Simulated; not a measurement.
# The substitutional impurity Br_C in SiC (F-43m) at charge −1, part 2 of 2

One charge state (−1) of a substitutional impurity in SiC (F-43m), run in a cell of 54 host atoms with 1 C taken out and 1 Br put in.

Plane-wave PAW DFT, r2SCAN; relaxation and single points of a defect supercell at fixed charge in a uniform background.

So far: The starting structure; Relaxing the atoms, r2SCAN.

**3. Single point on the relaxed structure**

Level of this step: plane-wave PAW DFT, r2SCAN; single point of a charged defect supercell on the structure relaxed with r2SCAN; PAW set soft_1.

This run also reports how far each state near the gap is spread, and the spin density at the nuclei.

Contents of qm1_M2.point/input.yaml:

```yaml
crystal:
  checkpoint: "../qm1_M2.relax.run"
  host: checkpoint
total_charge: -1
basis:
  ecutwfc: 500
  xc_grid: 2
hamiltonian:
  xc: r2scan
  pseudopotentials: { kind: paw, paw: { folder: soft_1 } }
kpoints:
  mp_grid: { grid: [2, 2, 2], shift: [0.5, 0.5, 0.5] }
magnetization:
  spin_polarized: true
  initial_magnetization: 2
  spin_locking: { lock_magnetization: hard }
scf:
  occupations: { method: fixed }
  max_iter: 60
output:
  forces: true
  eigenvalues: true
  charged_corrections:
    epsilon: 7.06
    static_epsilon: 10.43
    defect_position: [0.416667, 0.416667, 0.416667]
  eigenstates: { localisation: true }
  populations: true
  efg: {}
checkpoint:
  read: "../qm1_M2.relax.run"
  write: "../qm1_M2.point.run"
  compress: false
  write_wavefunctions: false
  write_every: 100000
```

Launch:

```console
> dft run input.yaml --threads 4 --pin off --max-ram 7536MiB --backend cpu --events-out ev --progress --plain --runs-dir out
```

Numbers of over 12 decimals in the logs are rounded to 6 here.

Output:

```text
[...]
crystal.checkpoint: the structure is that of <dir>, a `relax` run, at its step 19: its result, under r2scan at a charge of -1 e; 54 atoms read, 0 with a starting moment; crystal.structure_sha256 for this input is
[...]
Crystal: 54 atoms, lattice volume = 558.142 Å³
Basis set: ecut = 500 eV, 14163 PW (Γ), exchange–correlation on 144×144×144 points (8 copies of the dense FFT grid, shifted against one another)
Bands: 165, of which v1, the nominal top of the filled ones, is band 110 counted from 1 (109 counted from 0)
Symmetry: 1 space group operations
[...]
k-points: 4 of 8 (time reversal used)
[...]
Stability of the state it starts from, as read at its close in the collinear treatment: not read, because the mixer in use, unlike msr1, does not test its closes by its own steps (another_mixer); its run was given moments
Starting moments: Σ|m| = 2 μB on 54 of 54 sites; this step starts from the density that it was given
[...]
SCF iter   1: F=—  HF=-26587.395751 eV  |F-HF|=—  |Δ(HF+E_count)|=         —  Δρ=3.71e-7 (↑3.39e-7 ↓3.71e-7)  dr2=3.24e-9  dr2_τ=1.02e-11  dr2_m=2.03e-11  M=2.000 μB ∫|m|=2.154 μB  β_m=1.20  ethr=4.64e-12  ⟨swp⟩=3.5  Hψ=3080  notcnv=0
[...]
SCF iter   2: F=-26587.395751 eV  HF=-26587.395751 eV  |F-HF|=7.68e-10  |Δ(HF+E_count)|=  7.06e-10  Δρ=2.81e-7 (↑2.67e-7 ↓2.81e-7)  dr2=1.95e-9  dr2_τ=5.84e-12  dr2_m=3.09e-12  M=2.000 μB ∫|m|=2.154 μB  ethr=1.47e-12  ⟨swp⟩=2.0  Hψ=2119  notcnv=0
SCF 1 converged in 2 iterations: F = -26587.395751 eV  dr2 = 1.95e-9
[...]
this state was not tested for a lower state beside it, because the mixer in use, unlike msr1, does not test its closes by its own steps (another_mixer; see scf.mixing.algorithm and scf.lower_state_search)
SCF converged after 2 iterations
Magnetization: 2.0000 μB (111.0000 up, 109.0000 down)
Absolute magnetization: 2.1570 μB (∫|ρ↑−ρ↓|, with the PAW one-centre terms)
[...]
Per-site moments (μB) at R_I (Å): [(0.00257176, 0.768445), (0.017284, 0.768445), (0.00964378, 0.772293), [... 51 left out ...]
Free energy (F): -26587.395751 eV
[...]
Internal energy: -26587.395751 eV  (E = F + TS)
E sigma→0 (E₀):  -26587.395751 eV
Fermi energy:    12.093322 (↑ 12.106422, ↓ 11.696563) eV
[...]
--- Forces (eV/Å), atoms counted from 1 ---
  atom   1  Si    -0.00136758    -0.00377802    -0.00523829
  atom   2  C      0.00050092    -0.00245542     0.00072866
  [... 7 atoms left out ...]
  atom  10  C     -0.00182210     0.00080248     0.00086091
  [... 1 atom left out ...]
  atom  12  C     -0.00271530     0.00299664     0.00243748
  [... 3 atoms left out ...]
  atom  16  C     -0.00274142     0.00222534    -0.00376050
  [... 10 atoms left out ...]
  atom  27  Si    -0.00240213    -0.00365138    -0.00611490
  atom  28  Br     0.00460330    -0.00312485    -0.01311105
  atom  29  Si    -0.00058158    -0.00093905    -0.00211202
  [... 3 atoms left out ...]
  atom  33  Si     0.00662158    -0.00605029     0.00277415
  [... 10 atoms left out ...]
  atom  44  C     -0.00123636     0.00853008    -0.00021693
  atom  45  Si    -0.00734791     0.00336056    -0.00269383
  atom  46  C     -0.00724397     0.00494643     0.00597076
  [... 8 atoms left out ...]
  max |Σ_I F_I| component: 1.84e-3 eV/Å
--- PAW observables at the nuclei: V_zz in 10²¹ V/m², potentials from the cell's mean, atoms counted from 1 ---
  [... 18 lines on atoms farther from the defect left out ...]
  atom  10  C  V_zz =    +0.628988   η = 0.3114   by run symmetry: allowed
            electrostatic potential = -419.002555 V   contact ρ = 865.744168 e/Å³   contact ρ_s (e/Å³): all electrons +0.205060, valence +0.221570
  [... 2 lines on atoms farther from the defect left out ...]
  atom  12  C  V_zz =    +0.615213   η = 0.4683   by run symmetry: allowed
[...]
atom  16  C  V_zz =    +0.613572   η = 0.4704   by run symmetry: allowed
[...]
atom  27  Si V_zz =    +5.155031   η = 0.1188   by run symmetry: allowed
[...]
atom  28  Br V_zz =   +12.408190   η = 0.0524   by run symmetry: allowed
[...]
atom  29  Si V_zz =    +4.976472   η = 0.1043   by run symmetry: allowed
[...]
atom  33  Si V_zz =    +5.007424   η = 0.1047   by run symmetry: allowed
[...]
atom  44  C  V_zz =    +0.545056   η = 0.4621   by run symmetry: allowed
[...]
atom  45  Si V_zz =    +9.494222   η = 0.0134   by run symmetry: allowed
[...]
atom  46  C  V_zz =    +0.567944   η = 0.2894   by run symmetry: allowed
[...]
--- Charged-cell corrections in eV (Makov–Payne, q = -1.000 e, ε = 7.060 of the electrons, 10.430 with the ions) ---
[...]
E_corr1          = +0.357746  (monopole, q²α_M/2εL)
  F Makov-Payne    = n/a  (the rows are of the electrons' constant alone; dft place-levels tells what screens the charge)
[...]
--- Band table (eV; the first three rows and the last of 8) ---
[...]
[... further k-points left out ...]
--- Löwdin populations: 54 sites ---
  site symbol       q [e]    m [muB]
     0     Si      2.9653     0.0104
     1      C      4.9902     0.0258
  [... 7 atoms left out ...]
     9      C      5.0000     0.0375
  [... 1 atom left out ...]
    11      C      4.9995     0.0426
  [... 3 atoms left out ...]
    15      C      4.9996     0.0424
  [... 10 atoms left out ...]
    26     Si      3.1404     0.2213
    27     Br      6.7956     0.0583
    28     Si      3.1428     0.2285
  [... 3 atoms left out ...]
    32     Si      3.1421     0.2291
  [... 10 atoms left out ...]
    43      C      4.9951     0.0236
    44     Si      3.0200    -0.0174
    45      C      4.9973     0.0163
  [... 8 atoms left out ...]
  spilling = 0.012255 (of n_electrons = 220.000000)
```

Elapsed: 28 s, on 4 threads of Intel Xeon Platinum 8375C at 2.90GHz (Ice Lake), shared host; peak memory 2.8 GiB; 1.8 min of CPU time.

From eigenstates.tsv, first k-point; energies on the run's zero. The participation number counts the atoms that a state is spread over, of 54; bands count from 0.

```
spin  band  energy (eV)  occupation  participation  largest share on  share
down   103        8.832        1.00           32.0               C12   0.07
down   104        8.954        1.00           40.7                C2   0.04
down   105        9.003        1.00           32.4               C24   0.08
down   106        9.429        1.00           39.9               C36   0.04
down   107        9.446        1.00           39.8               C24   0.04
down   108       11.697        1.00           33.3              Si27   0.08
down   109       12.080        0.00           32.5              Si29   0.08
down   110       12.245        0.00           38.6              Si45   0.08
down   111       12.695        0.00           29.4              Si27   0.11
down   112       13.063        0.00           44.4              Si29   0.04
down   113       13.097        0.00           44.8              Si45   0.05
  up   105        8.959        1.00           33.2               C24   0.08
  up   106        9.393        1.00           39.6               C36   0.04
  up   107        9.405        1.00           39.9               C24   0.04
  up   108       10.900        1.00           27.0              Si27   0.09
  up   109       11.267        1.00           23.8              Si33   0.10
  up   110       11.649        1.00           24.0              Si27   0.13
  up   111       12.351        0.00           27.5              Si45   0.13
  up   112       12.943        0.00           44.6              Si35   0.04
  up   113       13.004        0.00           45.4              Si45   0.05
  up   114       13.133        0.00           47.7              Si45   0.04
  up   115       13.529        0.00           38.6              Si39   0.05
```

Under r2SCAN at the first k-point of a 2×2×2 shifted mesh, the highest filled state is spin down, spread over 33 of 54 atoms, and the lowest empty one, 0.38 eV above it, is spin down, spread over 32 of 54 atoms.

Löwdin populations of the atoms near the centre, and their excess over far atoms of the same element, which can also hold differences between inequivalent host sites (the log counts sites from 0):

```
atom  distance from the centre (Å)  electrons  excess
Br28                          0.04      6.796       -
Si45                          2.25      3.020   0.045
Si33                          2.46      3.142   0.168
Si29                          2.47      3.143   0.168
Si27                          2.47      3.140   0.166
 C16                          3.11      5.000   0.010
 C12                          3.11      5.000   0.010
 C10                          3.11      5.000   0.011
```

The largest moments in the atoms' spheres: Si33 0.05, Si29 0.05, Si27 0.04, C20 0.03, Br28 0.03, C12 0.03 μB.

Contact couplings A = (2/3) μ0 ge μB gN μN ρs / (2S h), for each element's most abundant magnetic isotope:

```
atom  isotope  distance from the centre (Å)  contact spin density (e/Å³)  A (MHz)
Br28     79Br                          0.04                        0.737     61.3
Si29     29Si                          2.47                        0.627    -41.3
Si33     29Si                          2.46                        0.627    -41.3
 C20      13C                          5.33                        0.444     37.0
Si27     29Si                          2.47                        0.488    -32.1
 C24      13C                          3.12                        0.251     20.9
 C32      13C                          3.12                        0.250     20.9
 C16      13C                          3.11                        0.226     18.8
 C12      13C                          3.11                        0.226     18.8
 C22      13C                          3.12                        0.220     18.3
```

From the caveats of place-levels on the r2SCAN run of this state at a 2×2×2 shifted mesh, each cut to its opening words:

- charge −1 (2 μB): it parts from the run at its places by a charge that spreads by about 2.1 Å along one vector (1.3 Å or more is wide), by its potential at epsilon 7.06, taken [...]
- charge −1 (2 μB): flagged: stability check not made

**4. Summary of results**

```json
{
 "charge": "−1",
 "total moment": "2.00 μB, locked in the input",
 "energy over the lowest state of this charge, uncorrected": "0.10 eV",
 "energy gained in the first finished relaxation of this state as set up": "13.35 eV, from the randomly displaced start",
 "largest displacement from the ideal sites": "0.58 Å",
 "neighbours of Br28": "Si 2.29, Si 2.45, Si 2.45, Si 2.45, C 3.07, C 3.07, C 3.07, C 3.12, C 3.12, C 3.12, C 3.12, C 3.12, C 3.12 Å",
 "move of Br28 off its site": "0.05 Å",
 "highest filled state at the first k-point": "spin down, spread over 33 of 54 atoms",
 "lowest empty state at the first k-point": "0.38 eV above it, spin down, spread over 32 of 54 atoms"
}
```

At charge −1 the cell relaxes by 13.35 eV from its start (a figure that depends in part on that start) in its first finished relaxation; after the last one (r2SCAN) atoms stand up to 0.58 Å from the ideal sites; at the first k-point the highest filled state is spread over 33 of 54 atoms and the lowest empty one lies 0.38 eV above it. place-levels (r2SCAN) holds charge −1 at 0 μB (lowest) and 2 μB (0.12 eV over the lowest), and puts (0/−1) at 1.94 eV (with band filling) (no change of the lowest state) above the valence top, with a gap of 1.71 eV. Another run of this charge, with another spin or start, lies 0.10 eV lower under r2SCAN at a 2×2×2 shifted mesh, a margin that sampling or further relaxation can turn. The energy fell by 13.350 eV from the randomly displaced start; against the sites as typed, Si27 ends farthest off, by 0.58 Å, once the mean shift is taken out. Under r2SCAN the spin or a carrier reads as spread out; as far as it is, those hyperfine couplings shrink as the cell grows and aren't those of a centre alone. Keep in mind: r2SCAN makes the gap too small and tends to spread out bound carriers.

[Logs are printed without paths, hosts, clocks, repeated set-up lines and the standing remarks that a program may print on its own settings, such as how far it seeks lower states.]

[Hosts, paths, dates, database ids (printed as entryN), source tags and the programs' standing remarks are cut or masked in the printed files.]

[A defect's name tells the site on which it was built; relaxed atoms can leave that site.]

[For some hosts the program warned that the k-mesh of the response run may be too coarse for force constants and the static dielectric constant; such warnings are not shown here.]
